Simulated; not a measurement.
## Liquid aqueous KCl at 333 K (200 atoms): a reference run and its variants

Density of this cell: 1.20 g/cm³. The cell holds 200 atoms: 62 O, 124 H, 7 K and 7 Cl. Cell: a = 13.146 Å, b = 13.146 Å, c = 13.146 Å, α = 90.0°, β = 90.0°, γ = 90.0°. 62 H2O, 7 K+, 7 Cl- placed at random, at 1.2 g/cm³; overlaps pushed apart, then 10 ps at 433 K with Joung-Cheatham ions (J. Phys. Chem. B 112, 9020 (2008)); SPC/E water (Berendsen, Grigera and Straatsma, J. Phys. Chem. 91, 6269 (1987)). Snapshot after 20 ps at 333 K and fixed volume. The starting density is a measured one.

Geometry: as built.

Reference run: Kohn-Sham DFT, PBE, PAW (set soft_2), plane waves, cutoff 420 eV, Γ point, fixed occupations.

- r.m.s. force component: 0.5253 eV/Å
- pressure: -1.683 GPa
- gap (highest filled to lowest empty level): 3.996 eV
- SCF cycles: 9
- time: 26 s on 4 threads of Intel Xeon Platinum 8488C (Sapphire Rapids), shared host

**Question.** The same geometry is run again with each of these changes. How far do the results move, and how long does each run take?
- cutoff 250 eV
- accuracy high
- functional r2SCAN (500 eV)
- cutoff 350 eV
- k-mesh 2×2×2

Each row is set against the plane-wave reference (Kohn-Sham DFT, PBE, PAW (set soft_2), plane waves; r.m.s. force component 0.525 eV/Å). Energies are set beside the reference only for runs with its functional, potentials and electron count. The program adds a Pulay correction for the finite basis to its stress, so pressure follows the cutoff otherwise than in a code without one. Times are for 4 threads of Intel Xeon Platinum 8488C (Sapphire Rapids), shared host. The reference's time includes grids, which some other runs skip.

| run | Δ force, r.m.s. (meV/Å) | share of r.m.s. force (%) | Δ energy (meV/atom) | Δ pressure (GPa) | Δ gap (eV) | cycles | time | host memory (GiB) |
| --- | --- | --- | --- | --- | --- | --- | --- | --- |
| reference | - | - | - | - | - | 9 | 26 s | 3.3 |
| cutoff 250 eV | 140 | 26.6 | 643 | -0.958 | -0.114 | 10 | 15 s | 1.8 |
| accuracy high | 0.012 | 0.0023 | 0 | 0 | 0 | 11 | 28 s | 3.4 |
| functional r2SCAN (500 eV) | 255 | 48.5 | - | -2.02 | 0.599 | 9 | 58 s | 6.3 |
| cutoff 350 eV | 9.34 | 1.78 | 34.8 | 0.0408 | -0.0084 | 9 | 21 s | 2.6 |
| k-mesh 2×2×2 | 0.319 | 0.0608 | -0.137 | -0.0014 | -0.0024 | 9 | 5 min | 7.2 |

The change to functional r2SCAN (500 eV) moves the forces by 255 meV/Å r.m.s. (49 %). Among numerical settings the force difference runs from 0.012 meV/Å (accuracy high) to 140 meV/Å (cutoff 250 eV). 

[Hosts, paths, dates, database ids (printed as entryN), source tags and the programs' standing remarks are cut or masked in the printed files.]
